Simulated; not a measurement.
# MgO (P6_3mc): from the cell to its phonons

Aim: the phonons of MgO (P6_3mc) at a cell relaxed beforehand at this level. After the zone centre comes a 3×3×2 q mesh on a 9×9×6 k mesh.

Calculated with an electronic-structure code; DFT PBEsol, scalar-relativistic, plane waves, PAW; PAW set soft_1.

## (1) Starting point

The structure is hexagonal, space group P6_3mc (No. 186). Conventional cell: a = 3.303 Å, b = 3.303 Å, c = 5.020 Å, α = 90.00°, β = 90.00°, γ = 120.00°. Mg has 4 O at 1.98 to 1.99 Å nearest. O has 4 Mg at 1.98 to 1.99 Å nearest. Farther neighbours and most contacts between anions are not listed.

## (2) Zone-centre response

The cell comes from relaxations at this level that are not shown. The zone centre comes first: it holds the modes that light can see, as far as symmetry allows. The response to a homogeneous field gives the Born charges and the dielectric tensor.

Input file input.yaml:

```yaml
crystal:
  lattice:
    - [3.3032685815, 0.0, 0.0]
    - [-1.6516342908, 2.8607145071, 0.0]
    - [0.0, 0.0, 5.0201178045]
  atoms:
    - { symbol: Mg, position: [0.3333333333, 0.6666666667, 0.0037098154] }
    - { symbol: Mg, position: [0.6666666667, 0.3333333333, 0.5037098154] }
    - { symbol: O, position: [0.3333333333, 0.6666666667, 0.4008901846] }
    - { symbol: O, position: [0.6666666667, 0.3333333333, 0.9008901846] }
kpoints:
  mp_grid: { grid: [9, 9, 6] }
hamiltonian:
  xc: pbesol
  pseudopotentials: { kind: paw, paw: { folder: soft_1 }, xc_functional: pbe }
scf:
  occupations: { method: fixed }
output:
  eigenvalues: true
phonons:
  method: dfpt
  dielectric: true
  rigid_motions: translations
```

The run is started by

```bash
$ dft run input.yaml --threads 4 --pin off --max-ram 16384MiB --backend cpu --events-out ev --progress --plain --runs-dir out
```

Numbers of over 12 decimals in the logs are rounded to 6 here.

Output:

```text
Engine: dft, aarch64-unknown-linux-gnu
Pseudopotentials: kind: paw
Pseudopotential: Mg, paw, valence charge 10, recommended cutoff 420 eV (normal), soft_1/Mg.paw
Pseudopotential: O, paw, valence charge 6, recommended cutoff 420 eV (normal), soft_1/O.paw
Functional definition: PBEsol
  exchange = pbesol_x
  correlation = pbesol_c
Crystal: 4 atoms, lattice volume = 47.439 Å³
Basis set: ecut = 420 eV, 929 PW (Γ), exchange–correlation on 48×48×72 points (8 copies of the dense FFT grid, shifted against one another)
Bands: 20, of which v1, the nominal top of the filled ones, is band 16 counted from 1 (15 counted from 0)
Symmetry: 12 space group operations
k-points: 140 of 486 (irreducible under 2 space group operations, time reversal used)
Non-local potential: Mg, projectors of the file, l = 0: 3, l = 1: 2, l = 2: 1
Non-local potential: O, projectors of the file, l = 0: 2, l = 1: 2, l = 2: 1
PAW form: soft (Blöchl's): semilocal exchange-correlation on the pseudo side does not see the compensation charge
PAW frozen core: Mg, regenerated for the run's functional, and the local potential with it (the file was generated under x = pbe(κ = 0.804, μ = 0.219515), c = pbe(β = 0.066725))
PAW frozen core: O, regenerated for the run's functional, and the local potential with it (the file was generated under x = pbe(κ = 0.804, μ = 0.219515), c = pbe(β = 0.066725))
PAW one-centre angular grid: Mg, 110 points (default); XC on 64 Gauss nodes
PAW one-centre angular grid: O, 110 points (default); XC on 64 Gauss nodes
Initial density: superposition of atomic densities (chi_scale 0.1, normalization cell, long waves kept (reshape's long-wave potential 0.00 eV rms))
Initial wavefunctions: pseudopotential atomic-orbital guess
Functional: x = pbesol(κ = 0.804, μ = 0.123457), c = pbesol(β = 0.046)
SCF iter   1: F=—  HF=-4951.596445 eV  |F-HF|=—  |Δ(HF+E_count)|=         —  Δρ=6.73e-2  dr2=1.65e0  ethr=3.10e-3  ⟨swp⟩=4.8  Hψ=12703  notcnv=0  defer=280
preconditioner: auto → Resta (q_TF=auto, 2.555 Å⁻¹)  ε∞=3.3  [insulator: Δε(μ)=3.493 eV  Ē_g=14.155 eV  n_scr=22 (ndim 8)  ℏωp=21.6 eV  f_vac=0.000  ε∞_Penn≈3.3]
SCF iter   2: F=—  HF=-4951.319820 eV  |F-HF|=—  |Δ(HF+E_count)|=   2.77e-1  Δρ=3.55e-2  dr2=5.20e-1  ethr=3.10e-3  ⟨swp⟩=3.0  Hψ=5644  notcnv=0  defer=257
SCF iter   3: F=—  HF=-4951.282455 eV  |F-HF|=—  |Δ(HF+E_count)|=   3.74e-2  Δρ=7.00e-3  dr2=3.37e-2  ethr=1.62e-3  ⟨swp⟩=3.0  Hψ=4921  notcnv=0  defer=264
SCF iter   4: F=—  HF=-4951.282793 eV  |F-HF|=—  |Δ(HF+E_count)|=   3.39e-4  Δρ=4.43e-3  dr2=6.33e-3  ethr=1.05e-4  ⟨swp⟩=2.0  Hψ=4168  notcnv=0  defer=280
SCF iter   5: F=—  HF=-4951.281934 eV  |F-HF|=—  |Δ(HF+E_count)|=   8.60e-4  Δρ=1.08e-3  dr2=3.78e-4  ethr=1.98e-5  ⟨swp⟩=2.0  Hψ=4118  notcnv=0  defer=280
SCF iter   6: F=—  HF=-4951.282399 eV  |F-HF|=—  |Δ(HF+E_count)|=   4.66e-4  Δρ=1.17e-4  dr2=6.04e-6  ethr=1.18e-6  ⟨swp⟩=2.0  Hψ=3920  notcnv=0  defer=280
SCF iter   7: F=—  HF=-4951.282412 eV  |F-HF|=—  |Δ(HF+E_count)|=   1.25e-5  Δρ=1.88e-5  dr2=1.61e-7  ethr=1.89e-8  ⟨swp⟩=2.2  Hψ=3994  notcnv=0  defer=2
SCF iter   8: F=—  HF=-4951.282411 eV  |F-HF|=—  |Δ(HF+E_count)|=   7.97e-7  Δρ=3.67e-6  dr2=5.16e-9  ethr=5.04e-10  ⟨swp⟩=2.1  Hψ=3900  notcnv=0
SCF iter   9: F=—  HF=-4951.282411 eV  |F-HF|=—  |Δ(HF+E_count)|=   2.75e-9  Δρ=5.74e-7  dr2=1.23e-10  ethr=1.61e-11  ⟨swp⟩=2.7  Hψ=4680  notcnv=0
SCF iter  10: F=-4951.282411 eV  HF=-4951.282411 eV  |F-HF|=0.00e0  |Δ(HF+E_count)|=  7.37e-11  Δρ=8.31e-8  dr2=2.98e-12  ethr=1.00e-12  ⟨swp⟩=7.3  Hψ=15412  notcnv=0
SCF 1 converged in 10 iterations: F = -4951.282411 eV  dr2 = 2.98e-12
  greatest PAW one-centre occupation: 1.000 electrons in one spin orbital (limit 2), on the Mg atom at site 0 (counted from 0), in its partial waves of l = 0
NSCF: frozen V_eff on 4 k-points
DFPT response loops at Γ: preconditioner auto → Resta (q_TF=auto, 2.555 Å⁻¹)  ε∞=4.2 (no band partly filled); β = 1.00, the filter's whole step (`scf.mixing.beta` (0.50) is not read by the response loops at its default; to damp them type it under 1.00, their step now; it binds the ground state too); Broyden in place of MSR1
── the response to a field inside a basis, on 10×10×6 k-points: an SCF that follows is theirs, and a resumed run solves both again ──
Bands: 17, of which v1, the nominal top of the filled ones, is band 16 counted from 1 (15 counted from 0)
k-points: 90 of 600 (irreducible under 4 space group operations, time reversal used)
Initial density: handed on by an earlier stage of this run
Initial wavefunctions: pseudopotential atomic-orbital guess (no wavefunctions were taken with the density)
Eigensolver: Dense (90 Hₖ)
SCF iter   1: F=—  HF=-4951.281279 eV  |F-HF|=—  |Δ(HF+E_count)|=         —  Δρ=3.60e-4  dr2=1.06e-5  ethr=1.00e-1
preconditioner: auto → Resta (q_TF=auto, 2.555 Å⁻¹)  ε∞=4.4  [insulator: Δε(μ)=3.691 eV  Ē_g=11.681 eV  n_scr=22 (ndim 8)  ℏωp=21.6 eV  f_vac=0.031  ε∞_Penn≈4.4]
SCF iter   2: F=—  HF=-4951.281281 eV  |F-HF|=—  |Δ(HF+E_count)|=   1.41e-6  Δρ=1.59e-4  dr2=2.92e-6  ethr=3.32e-8
SCF iter   3: F=—  HF=-4951.281282 eV  |F-HF|=—  |Δ(HF+E_count)|=   8.19e-7  Δρ=6.20e-5  dr2=3.09e-7  ethr=9.13e-9
SCF iter   4: F=-4951.281282 eV  HF=-4951.281282 eV  |F-HF|=9.11e-10  |Δ(HF+E_count)|=   1.14e-7  Δρ=2.10e-6  dr2=1.00e-9  ethr=9.64e-10
SCF 1 converged in 4 iterations: F = -4951.281282 eV  dr2 = 1.00e-9
  greatest PAW one-centre occupation: 1.000 electrons in one spin orbital (limit 2), on the Mg atom at site 1 (counted from 0), in its partial waves of l = 0
DFPT response loops at Γ: preconditioner auto → none (the input reference at scf.mixing.eps_inf says where Resta's filter doesn't serve); β = 0.50; Broyden in place of MSR1
SCF converged after 10 iterations
Free energy (F): -4951.282411 eV
Harris-Foulkes:  -4951.282411 eV  (|F-HF|=0.00e0)
Internal energy: -4951.282411 eV  (E = F + TS)
E sigma→0 (E₀):  -4951.282411 eV
Fermi energy:    4.806007 eV
--- Per-component energies (eV) ---
  E_band       = -671.500350
  E_kinetic    = 482.360408
  E_local      = -3914.482027  (includes V_loc(G=0)·N_el)
  E_nonlocal   = 495.735974
  E_hartree    = 1343.299621
  E_xc         = -197.093085
  E_vxc        = -253.747493  (∫ρ·V_xc dr)
  E_paw        = -892.118233  (= ΣΔE_a)
  E_vpaw       = -167.967763  (= ΣTr[D̂ρ^β])
  E_aug_tail   = 0.001337  (compensation charges beyond the density's cutoff)
  E_ewald      = -2269.174707
  E_core_change = 0.188300  (= ΣΔE_core)
  E_smearing   = -0.000000  (= −TS)
  E_closure    = -0.000000  (closes the sum)
  Σ components = -4951.282411   (vs F -4951.282411, Δ=0.00e0)
--- Band table (eV; the first three rows and the last of 140) ---
  k-point 0: bands = [... 12 lower, 4.0805, 4.4054, 4.4054, 4.8060, 8.1656, 13.2006, 14.9574, 18.8469]
  k-point 1: bands = [... 12 lower, 4.1014, 4.3827, 4.3827, 4.4088, 8.6103, 12.7066, 15.4750, 18.8619]
  k-point 2: bands = [... 12 lower, 4.1592, 4.1592, 4.3213, 4.3213, 9.5718, 11.7540, 16.5303, 18.9867]
  k-point 139: bands = [... 12 lower, 3.4094, 3.4094, 4.2948, 4.2948, 12.3305, 12.3305, 15.4417, 15.4417]
--- Phonons (Γ-DFPT): 4 representative perturbations + reference, on 140 of 486 k-points (Σ response iterations 14) ---
  k mesh reduced under 2 symmetry operations, with k and −k counted as one. Each operation leaves every solved perturbation unchanged. A smaller set is not considered because the run solves the response to a homogeneous field
  ASR residual: 7.836e-5 → 0.000e0 eV/Å²; symmetrization residual: 2.730e-5 eV/Å²
  ASR residual per site (eV/Å²): 3.18e-5 3.18e-5 7.84e-5 7.84e-5
  Γ frequencies (cm⁻¹): 0.00 0.00 0.00 190.84 190.84 429.97 431.17 516.87 516.87 517.10 519.75 519.75
  ε∞ (high-frequency dielectric tensor):
        3.025434     0.000000     0.000000
        0.000000     3.025434     0.000000
        0.000000     0.000000     3.135837
  ε⁰ (static dielectric tensor: ions relaxed, cell fixed):
        5.596437     0.000000     0.000000
        0.000000     5.596437     0.000000
        0.000000     0.000000     7.330365
  ε⁰ − ε∞ (ionic part):
        2.571002     0.000000     0.000000
        0.000000     2.571002     0.000000
        0.000000     0.000000     4.194528
  softest optical mode at Γ: 190.84 cm⁻¹; the repairs (sum rule, projections) moved no ω² at Γ by more than (2.63 cm⁻¹)²
  Born effective charges Z* (e; rows j = field, columns β = displacement):
    site 0:
         1.79724    0.00000   -0.00000
         0.00000    1.79724   -0.00000
         0.00000   -0.00000    1.90438
    site 1:
         1.79724    0.00000   -0.00000
         0.00000    1.79724   -0.00000
         0.00000   -0.00000    1.90438
    site 2:
        -1.79724   -0.00000    0.00000
        -0.00000   -1.79724    0.00000
        -0.00000    0.00000   -1.90438
    site 3:
        -1.79724   -0.00000    0.00000
        -0.00000   -1.79724    0.00000
        -0.00000   -0.00000   -1.90438
  Z* charge neutrality: 1.582e-3 e pre-enforcement
  solved inside a basis spanned on kpoints, on 10×10×6 k-points, its susceptibility summed on 14×14×8: ε∞ is read to err by 7.1e-3, Z* by 1.1e-2 e (field_mesh: kpoints solves on kpoints); Z* is corrected for what the basis lacks
  optical modes at Γ without the LO–TO term, one row a degenerate level:
      ω (cm⁻¹)  modes    IR ((D/Å)²/amu)
        190.84      2             0.0000
        429.97      1             0.0000
        431.17      1            17.3445
        516.87      2             0.0000
        517.10      1             0.0000
        519.75      2            30.8954
  optical modes at Γ + LO–TO along q̂ = [1.0000, 0.0000, 0.0000]:
      ω (cm⁻¹)  modes    IR ((D/Å)²/amu)
        190.84      2             0.0000
        429.97      1             0.0000
        431.17      1            17.3445
        516.87      2             0.0000
        517.10      1             0.0000
        519.75      1            15.4477
        706.90      1            15.4477
  optical modes at Γ + LO–TO along q̂ = [0.0000, 1.0000, 0.0000]:
      ω (cm⁻¹)  modes    IR ((D/Å)²/amu)
        190.84      2             0.0000
        429.97      1             0.0000
        431.17      1            17.3445
        516.87      2             0.0000
        517.10      1             0.0000
        519.75      1            15.4477
        706.90      1            15.4477
  optical modes at Γ + LO–TO along q̂ = [0.0000, 0.0000, 1.0000]:
      ω (cm⁻¹)  modes    IR ((D/Å)²/amu)
        190.84      2             0.0000
        429.97      1             0.0000
        516.87      2             0.0000
        517.10      1             0.0000
        519.75      2            30.8954
        659.23      1            17.3445
```

Elapsed: 42 s, on 4 threads of Arm Neoverse V1, shared host; peak memory 0.88 GiB.

The column dr2 measures how far the density is from self-consistency, as an energy; F and HF (Harris–Foulkes) agree once it is small.

Numbers from this step:

```yaml
gap_on_the_k_mesh: 3.360 eV
volume_per_atom: 11.86 Å³
sum_rule_residual_before_enforcement: 7.84e-5 eV/Å²
miss_of_the_charge_sum_rule: 0.001582 e
estimated_error_of_the_dielectric_tensor: 0.007094
estimated_error_of_the_born_charges: 0.01105 e
point_group: 6mm
highest_optical_mode_at_the_zone_centre_no_lo_to_term: 519.8 cm⁻¹
lowest_optical_zone_centre_mode: 190.8 cm⁻¹
mean_high_frequency_dielectric_constant: 3.062
largest_born_charge_third_of_the_trace: 1.833 e
mean_static_dielectric_constant: 6.174
top_of_the_zone_centre_spectrum_with_the_field: 706.9 cm⁻¹
```

Without the LO-TO term. Patterns of degenerate modes are one choice out of their space. Modes at Γ, with each element's share of the kinetic energy:

```csv
mode,frequency (cm⁻¹),symmetry,Mg %,O %
1,0.0,acoustic,60,40
2,0.0,acoustic,60,40
3,0.0,acoustic,60,40
4,190.8,E2,64,36
5,190.8,E2,64,36
6,430.0,B1,100,0
7,431.2,A1,40,60
8,516.9,E2,36,64
9,516.9,E2,36,64
10,517.1,B1,0,100
11,519.8,E1,40,60
12,519.8,E1,40,60
```

Displacements in mode 5 (190.8 cm⁻¹), the largest set to 1:
```
Mg1  0.00 -1.00  0.00
Mg2  0.00  1.00  0.00
O3   0.00  0.93  0.00
O4   0.00 -0.93  0.00
```

Displacements in mode 12 (519.8 cm⁻¹), the largest set to 1:
```
Mg1 -0.62 -0.66  0.00
Mg2 -0.62 -0.66  0.00
O3   0.95  1.00  0.00
O4   0.95  1.00  0.00
```

Optical modes at the zone centre, without and with the macroscopic field of the longitudinal modes; each column is sorted by frequency, so a row need not hold one and the same mode. Modes with and without the field, by row:

```csv
rank among optical modes,no field (cm⁻¹),"q along (1, 0, 0) (cm⁻¹)","q along (0, 0, 1) (cm⁻¹)"
1,190.8,190.8,190.8
2,190.8,190.8,190.8
3,430,430,430
4,431.2,431.2,516.9
5,516.9,516.9,516.9
6,516.9,516.9,517.1
7,517.1,517.1,519.8
8,519.8,519.8,519.8
9,519.8,706.9,659.2
```

Born charge (rows field, columns displacement) (e), principal values of the symmetric part by kind of site:

```csv
atom,atoms with these values,low,middle,high,mean
Mg1,2,1.80,1.80,1.90,1.83
O3,2,-1.90,-1.80,-1.80,-1.83
```

In full for O3:

```
-1.80  0.00  0.00
 0.00 -1.80  0.00
 0.00  0.00 -1.90
```

High-frequency dielectric tensor:

```
3.03 0.00 0.00
0.00 3.03 0.00
0.00 0.00 3.14
```

Static dielectric tensor (ions relaxed, fixed cell):

```
5.60 0.00 0.00
0.00 5.60 0.00
0.00 0.00 7.33
```

Transverse modes. Infrared lines, with heights relative to the strongest:

```csv
position (cm⁻¹),lines merged,relative intensity
191,1,0.0
430,1,0.0
431,1,56
517,2,0.0
520,1,100
```

Before it was imposed, the acoustic sum rule was missed by 7.8e-5 eV/Å² and the charge sum rule by 0.0016 e. Small misses are needed for a sound result but don't prove that mesh and cutoff are converged. The lowest optical mode is real, 191 cm⁻¹.

[end of part 1 of 2]

[Logs are printed without paths, hosts, clocks, repeated set-up lines and the standing remarks that a program may print on its own settings, such as how far it seeks lower states.]

[Hosts, paths, dates, database ids (printed as entryN), source tags and the programs' standing remarks are cut or masked in the printed files.]
